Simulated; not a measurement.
# O_i (6-fold void) in SiO2 (P3_221), charge 0, part 2 of 2

One charge state (0) of a self-interstitial in SiO2 (P3_221), run in a cell of 72 host atoms with 1 O put in.

Plane-wave PAW DFT, PBEsol; relaxation and single points of a defect supercell.

So far: The starting structure; Relaxation, PBEsol.

## 3. Single point on the relaxed structure

Level of this step: plane-wave PAW DFT, PBEsol; single point of a neutral defect supercell on the structure relaxed with PBEsol.

The relaxed structure is kept and the sampling changed to a 2×2×2 shifted mesh. This run also reports how far each state near the gap is spread, and the spin density at the nuclei.

The sampling is now a 2×2×2 shifted mesh.

Input file q0_M2.point/input.yaml:

```yaml
crystal:
  checkpoint: "../q0_M2.relax.run"
  host: checkpoint
basis:
  ecutwfc: 420
  xc_grid: 2
hamiltonian:
  xc: pbesol
kpoints:
  mp_grid: { grid: [2, 2, 2], shift: [0.5, 0.5, 0.5] }
magnetization:
  spin_polarized: true
  initial_magnetization: 2
  spin_locking: { lock_magnetization: hard }
scf:
  occupations: { method: fermi_dirac, width: 0.01 }
  max_iter: 60
output:
  forces: true
  eigenvalues: true
  charged_corrections:
    epsilon: [2.49, 2.49, 2.52]
    static_epsilon: [4.62, 4.62, 4.85]
    defect_position: [0.462931, 0.173328, 0.405135]
  eigenstates: { localisation: true }
  populations: true
  efg: {}
  band_densities: [{ bands: [v1, v1] }, { bands: [c1, c1] }]
  write_density: true
  write_potential: true
  volumetric_format: npy
  elf: true
checkpoint:
  read: "../q0_M2.relax.run"
  write: "../q0_M2.point.run"
  compress: false
  write_wavefunctions: false
  write_every: 100000
```

Command:

```bash
dft run input.yaml --threads 8 --pin off --max-ram 22609MiB --backend cpu --events-out ev --progress --plain --runs-dir out
```

Numbers of over 12 decimals in the logs are rounded to 6 here.

Output:

```text
[...]
crystal.checkpoint: the structure is that of <dir>, a `relax` run, at its step 13: its result, under pbesol at a charge of 0 e; 73 atoms read, 0 with a starting moment; crystal.structure_sha256 for this input is
[...]
Crystal: 73 atoms, lattice volume = 922.944 Å³
Basis set: ecut = 420 eV, 18049 PW (Γ), exchange–correlation on 144×144×150 points (8 copies of the dense FFT grid, shifted against one another)
Bands: 269, of which v1, the nominal top of the filled ones, is band 195 counted from 1 (194 counted from 0)
Symmetry: 1 space group operations
[...]
k-points: 4 of 8 (time reversal used)
[...]
Stability of the state it starts from, as read at its close in the collinear treatment: not read negative (Ritz values of 1 − χ₀K, real part plus size of imaginary part, from 0.99 to 1.4, by its mixing steps under no symmetry); [...]
Starting moments: Σ|m| = 2 μB on 73 of 73 sites; this step starts from the density that it was given
[...]
iter 1 solved again at ethr=3.63e-7 eV; its pass at ethr=3.10e-3 eV (dr2=1.42e-3 eV) is discarded
[...]
SCF iter   6: F=-42473.652108 eV  HF=-42473.652108 eV  |F-HF|=3.89e-8  |Δ(HF+E_count)|=   4.18e-8  Δρ=1.77e-6 (↑1.09e-6 ↓1.77e-6)  dr2=5.87e-8  dr2_m=3.38e-9  M=2.000 μB ∫|m|=2.112 μB  ethr=2.56e-11  ⟨swp⟩=10.5  Hψ=12668  notcnv=0
SCF 1 converged in 6 iterations: F = -42473.652108 eV  dr2 = 5.87e-8
[...]
SCF converged after 6 iterations
[...]
Magnetization: 2.0000 μB (196.0000 up, 194.0000 down)
Absolute magnetization: 2.1123 μB (∫|ρ↑−ρ↓|, with the PAW one-centre terms)
[...]
Per-site moments (μB) at R_I (Å): [(1.9945112842120436e-7, 0.668102), (5.113711091120513e-6, 0.666823), (-0.00526909, 0.677026), [... 70 left out ...]
Free energy (F): -42473.652108 eV
[...]
Internal energy: -42473.652108 eV  (E = F + TS)
E sigma→0 (E₀):  -42473.652108 eV
Fermi energy:    3.266929 (↑ 5.530662, ↓ 3.266929) eV
[...]
--- Forces (eV/Å), atoms counted from 1 ---
  atom   1  Si    -0.00237016    -0.00270327     0.00168988
  atom   2  Si    -0.00090924     0.00020238     0.00252156
  atom   3  Si    -0.01905424    -0.01009951    -0.00747804
  [... 3 atoms left out ...]
  atom   7  O      0.00006726     0.00309224     0.00508908
  [... 1 atom left out ...]
  atom   9  O      0.01218242     0.00093754     0.00381403
  [... 7 atoms left out ...]
  atom  17  O      0.00250304     0.00050182     0.00436716
  [... 5 atoms left out ...]
  atom  23  O      0.00768986     0.00063960     0.01056071
  [... 13 atoms left out ...]
  atom  37  Si    -0.00234891     0.00655230    -0.00517075
  [... 2 atoms left out ...]
  atom  40  O     -0.00827308     0.00558138     0.00116448
  [... 2 atoms left out ...]
  atom  43  O     -0.00517935     0.00433792     0.00695659
  [... 7 atoms left out ...]
  atom  51  O     -0.00230896    -0.00109458    -0.00200865
  [... 21 atoms left out ...]
  atom  73  O      0.00087669    -0.00784032    -0.00285771
  max |Σ_I F_I| component: 2.20e-5 eV/Å
--- PAW observables at the nuclei: V_zz in 10²¹ V/m², potentials from the cell's mean, atoms counted from 1 ---
  [... 4 lines on atoms farther from the defect left out ...]
  atom   3  Si V_zz =    -0.994116   η = 0.4358   by run symmetry: allowed
            electrostatic potential = -1354.554566 V   contact ρ = 12751.055299 e/Å³   contact ρ_s (e/Å³): all electrons -0.245951, valence -0.250151
  [... 6 lines on atoms farther from the defect left out ...]
  atom   7  O  V_zz =    +8.590800   η = 0.2209   by run symmetry: allowed
[...]
atom   9  O  V_zz =    +7.182009   η = 0.5669   by run symmetry: allowed
[...]
atom  17  O  V_zz =    +8.644161   η = 0.2293   by run symmetry: allowed
[...]
atom  23  O  V_zz =    +8.077235   η = 0.5557   by run symmetry: allowed
[...]
atom  37  Si V_zz =    -0.964426   η = 0.3438   by run symmetry: allowed
[...]
atom  40  O  V_zz =    +9.101927   η = 0.1622   by run symmetry: allowed
[...]
atom  43  O  V_zz =    +9.635580   η = 0.0661   by run symmetry: allowed
[...]
atom  51  O  V_zz =    +9.460041   η = 0.2218   by run symmetry: allowed
[...]
atom  73  O  V_zz =   -17.675224   η = 0.0488   by run symmetry: allowed
[...]
--- Band table (eV; the first three rows and the last of 8) ---
[...]
[... further k-points left out ...]
--- Löwdin populations: 73 sites ---
  site symbol       q [e]    m [muB]
     0     Si      2.2322    -0.0000
     1     Si      2.2346    -0.0002
     2     Si      2.2761    -0.0287
  [... 3 atoms left out ...]
     6      O      6.7626     0.0086
  [... 1 atom left out ...]
     8      O      6.6953     0.1848
  [... 7 atoms left out ...]
    16      O      6.7269     0.1033
  [... 5 atoms left out ...]
    22      O      6.6959     0.2003
  [... 13 atoms left out ...]
    36     Si      2.2434    -0.0077
  [... 2 atoms left out ...]
    39      O      6.7491     0.0511
  [... 2 atoms left out ...]
    42      O      6.7702     0.0064
  [... 7 atoms left out ...]
    50      O      6.7676     0.0069
  [... 21 atoms left out ...]
    72      O      6.1941     1.4429
  spilling = 0.013530 (of n_electrons = 390.000000)
--- Band densities, each state counted as filled ---
  window                                       electrons  max residual (eV)  cut levels
  bands: [v1, v1]                    1.000000 + 1.000000             2.4e-4           0
  bands: [c1, c1]                    1.000000 + 1.000000             2.3e-4           0
```

Elapsed: 1.8 min, on 8 threads of Arm Neoverse V2, shared host; peak memory 8.1 GiB.

The column dr2 measures how far the density is from self-consistency, as an energy; F and HF (Harris–Foulkes) agree once it is small.

Under PBEsol at a 2×2×2 shifted mesh the largest force component on this structure is 0.02 eV/Å.

From eigenstates.tsv, first k-point; energies on the run's zero. The participation number counts the atoms that a state is spread over, of 73; bands count from 0.

```
spin  band  energy (eV)  occupation  participation  largest share on  share
down   188        2.246        1.00           43.2               O53   0.05
down   189        2.282        1.00           37.7               O53   0.05
down   190        2.315        1.00           38.5               O58   0.06
down   191        2.350        1.00           22.1               O22   0.12
down   192        2.394        1.00           10.0               O22   0.25
down   193        2.623        1.00            4.6               O73   0.42
down   194        3.903        0.00            2.2               O73   0.65
down   195        4.075        0.00            2.2               O73   0.66
down   196        8.968        0.00           68.6               O69   0.02
down   197        9.614        0.00           50.9               O67   0.03
down   198        9.680        0.00           50.3               O31   0.04
  up   190        2.245        1.00           39.3               O18   0.05
  up   191        2.267        1.00           30.9                O9   0.08
  up   192        2.287        1.00           40.2               O73   0.05
  up   193        2.326        1.00           41.7               O58   0.05
  up   194        2.364        1.00           22.6               O24   0.11
  up   195        2.524        1.00            8.3               O22   0.27
  up   196        8.956        0.00           68.8               O69   0.02
  up   197        9.608        0.00           51.3               O67   0.03
  up   198        9.663        0.00           51.0               O31   0.04
  up   199        9.825        0.00           64.2               O49   0.02
  up   200       10.250        0.00           61.8               O54   0.03
```

Under PBEsol at the first k-point of a 2×2×2 shifted mesh, the highest filled state is spin down, spread over 5 of 73 atoms, and the lowest empty one, 1.28 eV above it, is spin down, spread over 2 of 73 atoms.

Löwdin populations of the atoms near the centre, and their excess over far atoms of the same element, which can also hold differences between inequivalent host sites (the log counts sites from 0):

```
atom  distance from the centre (Å)  electrons  excess
 O73                          0.25      6.194  -0.579
 Si3                          2.02      2.276   0.042
 O17                          2.22      6.727  -0.046
  O9                          2.32      6.695  -0.078
 O40                          2.34      6.749  -0.024
 O23                          2.38      6.696  -0.077
  O7                          2.53      6.763  -0.011
 O51                          2.71      6.768  -0.006
```

The largest moments in the atoms' spheres: O73 1.21, O23 0.16, O9 0.15, O17 0.08, O40 0.04, O22 0.01 μB.

Contact couplings A = (2/3) μ0 ge μB gN μN ρs / (2S h), for each element's most abundant magnetic isotope:

```
atom  isotope  distance from the centre (Å)  contact spin density (e/Å³)  A (MHz)
 O23      17O                          2.38                        0.605    -27.2
 Si3     29Si                          2.02                       -0.246     16.2
 O73      17O                          0.25                        0.301    -13.5
 O17      17O                          2.22                        0.212     -9.5
 O40      17O                          2.34                        0.106     -4.7
  O9      17O                          2.32                       0.0411     -1.8
  O7      17O                          2.53                      -0.0356      1.6
Si37     29Si                          2.75                      -0.0233      1.5
Si46     29Si                          2.91                      -0.0215      1.4
 O25      17O                          4.69                       0.0298     -1.3
```

Spin density in the bc plane at fractional x = 0.463, through the centre, with atoms of O and Si within 0.45 Å of it.

Ten even steps from '_' (0.0 e/Å³) to '@' (1.9 e/Å³), each cell a mean:
```
________________________________________________________
________________________________________________________
________________________________________________________
________________________________________________________
________________________________________________________
________________________________________________________
________________________________________________________
________________________________________________________
________________________________________________________
________________________________________________________
________________________________________________________
________________________________________________________
______......____________________________________________
____..++##++..__________________________________________
____..##@@##..__________________________________________
______::--..____________________________________________
________________________________________________________
________________________________________________________
________________________________________________________
________________________________________________________
________________________________________________________
________________________________________________________
________________________________________________________
________________________________________________________
```
Columns run along b (9.9 Å), rows up along c (10.9 Å). Atoms in or near the plane, at fractional coordinates: O at (0.30, 0.05), O at (0.29, 0.56), O at (0.80, 0.06), O at (0.79, 0.56), Si at (0.24, 0.16), Si at (0.23, 0.67), Si at (0.74, 0.17), Si at (0.73, 0.67), O at (0.14, 0.40).

ELF in the bc plane at fractional x = 0.463, through the centre, with atoms of O and Si within 0.45 Å of it. It is the smooth field of the valence electrons, not physical close to the nuclei.

Values, 13 rows by 16 columns, each cell a mean:
```
0.10 0.04 0.01 0.16 0.43 0.45 0.16 0.04 0.08 0.03 0.01 0.09 0.31 0.34 0.12 0.04
0.04 0.03 0.02 0.02 0.10 0.13 0.04 0.02 0.03 0.02 0.02 0.02 0.08 0.12 0.03 0.02
0.11 0.37 0.33 0.13 0.46 0.65 0.32 0.02 0.09 0.36 0.34 0.12 0.42 0.63 0.32 0.02
0.29 0.66 0.71 0.28 0.31 0.37 0.16 0.01 0.24 0.61 0.70 0.28 0.31 0.40 0.18 0.02
0.06 0.20 0.28 0.19 0.51 0.50 0.27 0.03 0.04 0.17 0.25 0.18 0.48 0.47 0.22 0.02
0.01 0.04 0.09 0.43 0.79 0.79 0.70 0.10 0.01 0.05 0.11 0.49 0.79 0.80 0.68 0.10
0.03 0.28 0.44 0.27 0.48 0.67 0.35 0.04 0.05 0.02 0.02 0.29 0.69 0.72 0.38 0.03
0.14 0.73 0.68 0.71 0.16 0.05 0.02 0.04 0.09 0.03 0.01 0.02 0.07 0.07 0.02 0.01
0.06 0.39 0.55 0.39 0.13 0.26 0.12 0.01 0.02 0.11 0.12 0.05 0.26 0.41 0.17 0.01
0.12 0.37 0.41 0.20 0.35 0.60 0.36 0.02 0.22 0.62 0.63 0.26 0.39 0.55 0.29 0.02
0.12 0.43 0.61 0.26 0.21 0.24 0.09 0.01 0.16 0.46 0.58 0.22 0.23 0.26 0.09 0.01
0.01 0.08 0.16 0.34 0.72 0.71 0.48 0.06 0.01 0.07 0.14 0.36 0.76 0.76 0.61 0.10
0.01 0.02 0.07 0.50 0.78 0.78 0.65 0.08 0.01 0.02 0.05 0.41 0.78 0.79 0.64 0.09
```
Columns run along b (9.9 Å), rows up along c (10.9 Å). Atoms in or near the plane, at fractional coordinates: O at (0.30, 0.05), O at (0.29, 0.56), O at (0.80, 0.06), O at (0.79, 0.56), Si at (0.24, 0.16), Si at (0.23, 0.67), Si at (0.74, 0.17), Si at (0.73, 0.67), O at (0.14, 0.40).

Valence density in the bc plane at fractional x = 0.463, through the centre, with atoms of O and Si within 0.45 Å of it. It is the smooth field of the valence electrons, not physical close to the nuclei.

Ten steps, logarithmic in the rise over the least value, from '_' (0.0 e/Å³) to '@' (5.9 e/Å³), each cell a mean:
```
____________::--====--::________________..::----::..____
______________........______________________....________
________________________________________________________
____________....::::..____________________..::::..______
__..::::::::::------::..______....::::::::::----::..____
__::--====------====--..______::--====------====--..____
..::==++++==----==--::..____..::==++++==----==--::..____
__::--==++==::------::..______..--==++==::------::______
__..::--------++++++--::______..::--------++++++--..____
____..::::--++##%%%%**--..______..::::--++##%%%%++--..__
______....::==##@@@@##==..________....::++##@@@@##==..__
____..::::::--++####++--..____________..--++####++--..__
__..--++**++--------::..________________..::----::..____
__::++%%@@%%++::....________________________....________
__::**%%@@%%**::..______________________________________
__..==**##**==::......__________________..........______
__..::------::::::--::..______....::::::::::----::..____
__..::--==------------..______::--======----==--::..____
__::--++++====------::..____..::==++++++==------::..____
__..--==++==--------::________::--==++==--------::..____
__..::--==----==++==--..______..::--------++**++==::____
____..::::--++**%%##++--..______....::--++##%%%%**==..__
______....--++%%@@@@##==..__________..::==##@@@@##==::__
__________::==**%%%%**--..____________..--++####++--..__
```
Columns run along b (9.9 Å), rows up along c (10.9 Å). Atoms in or near the plane, at fractional coordinates: O at (0.30, 0.05), O at (0.29, 0.56), O at (0.80, 0.06), O at (0.79, 0.56), Si at (0.24, 0.16), Si at (0.23, 0.67), Si at (0.74, 0.17), Si at (0.73, 0.67), O at (0.14, 0.40).

## 4. Outcome

| Property | Result |
| --- | --- |
| charge | 0 |
| total moment | 2.00 μB, locked in the input |
| energy over the lowest state of this charge, uncorrected | 1.39 eV |
| energy gained in the first finished relaxation of this state as set up | 3.75 eV, from the start as set up |
| largest displacement from the places given at the start | 0.25 Å |
| neighbours of O73 | Si 1.87, O 2.15, O 2.22, O 2.37, O 2.51, O 2.52 Å |
| highest filled state at the first k-point | spin down, spread over 5 of 73 atoms |
| lowest empty state at the first k-point | 1.28 eV above it, spin down, spread over 2 of 73 atoms |
| largest moment in an atom's sphere | 1.21 μB on O73 |
| largest contact hyperfine coupling | -27 MHz (17O, O23) |

In words: At charge 0 the cell relaxes by 3.75 eV from its start (a figure that depends in part on that start) in its first finished relaxation; after the last one (PBEsol) atoms stand up to 0.25 Å from the places given at the start; at the first k-point the highest filled state is spread over 5 of 73 atoms and the lowest empty one lies 1.28 eV above it. Another run of this charge, with another spin or start, lies 1.39 eV lower under PBEsol at a 2×2×2 shifted mesh, so this is not the ground state. The energy fell by 3.748 eV from the randomly displaced start; against the sites as typed, O73 ends farthest off, by 0.25 Å, once the mean shift is taken out. Limits: PBEsol makes the gap too small and tends to spread out bound carriers.

[Logs are printed without paths, hosts, clocks, repeated set-up lines and the standing remarks that a program may print on its own settings, such as how far it seeks lower states.]

[Hosts, paths, dates, database ids (printed as entryN), source tags and the programs' standing remarks are cut or masked in the printed files.]

[A defect's name tells the site on which it was built; relaxed atoms can leave that site.]

[For some hosts the program warned that the k-mesh of the response run may be too coarse for force constants and the static dielectric constant; such warnings are not shown here.]
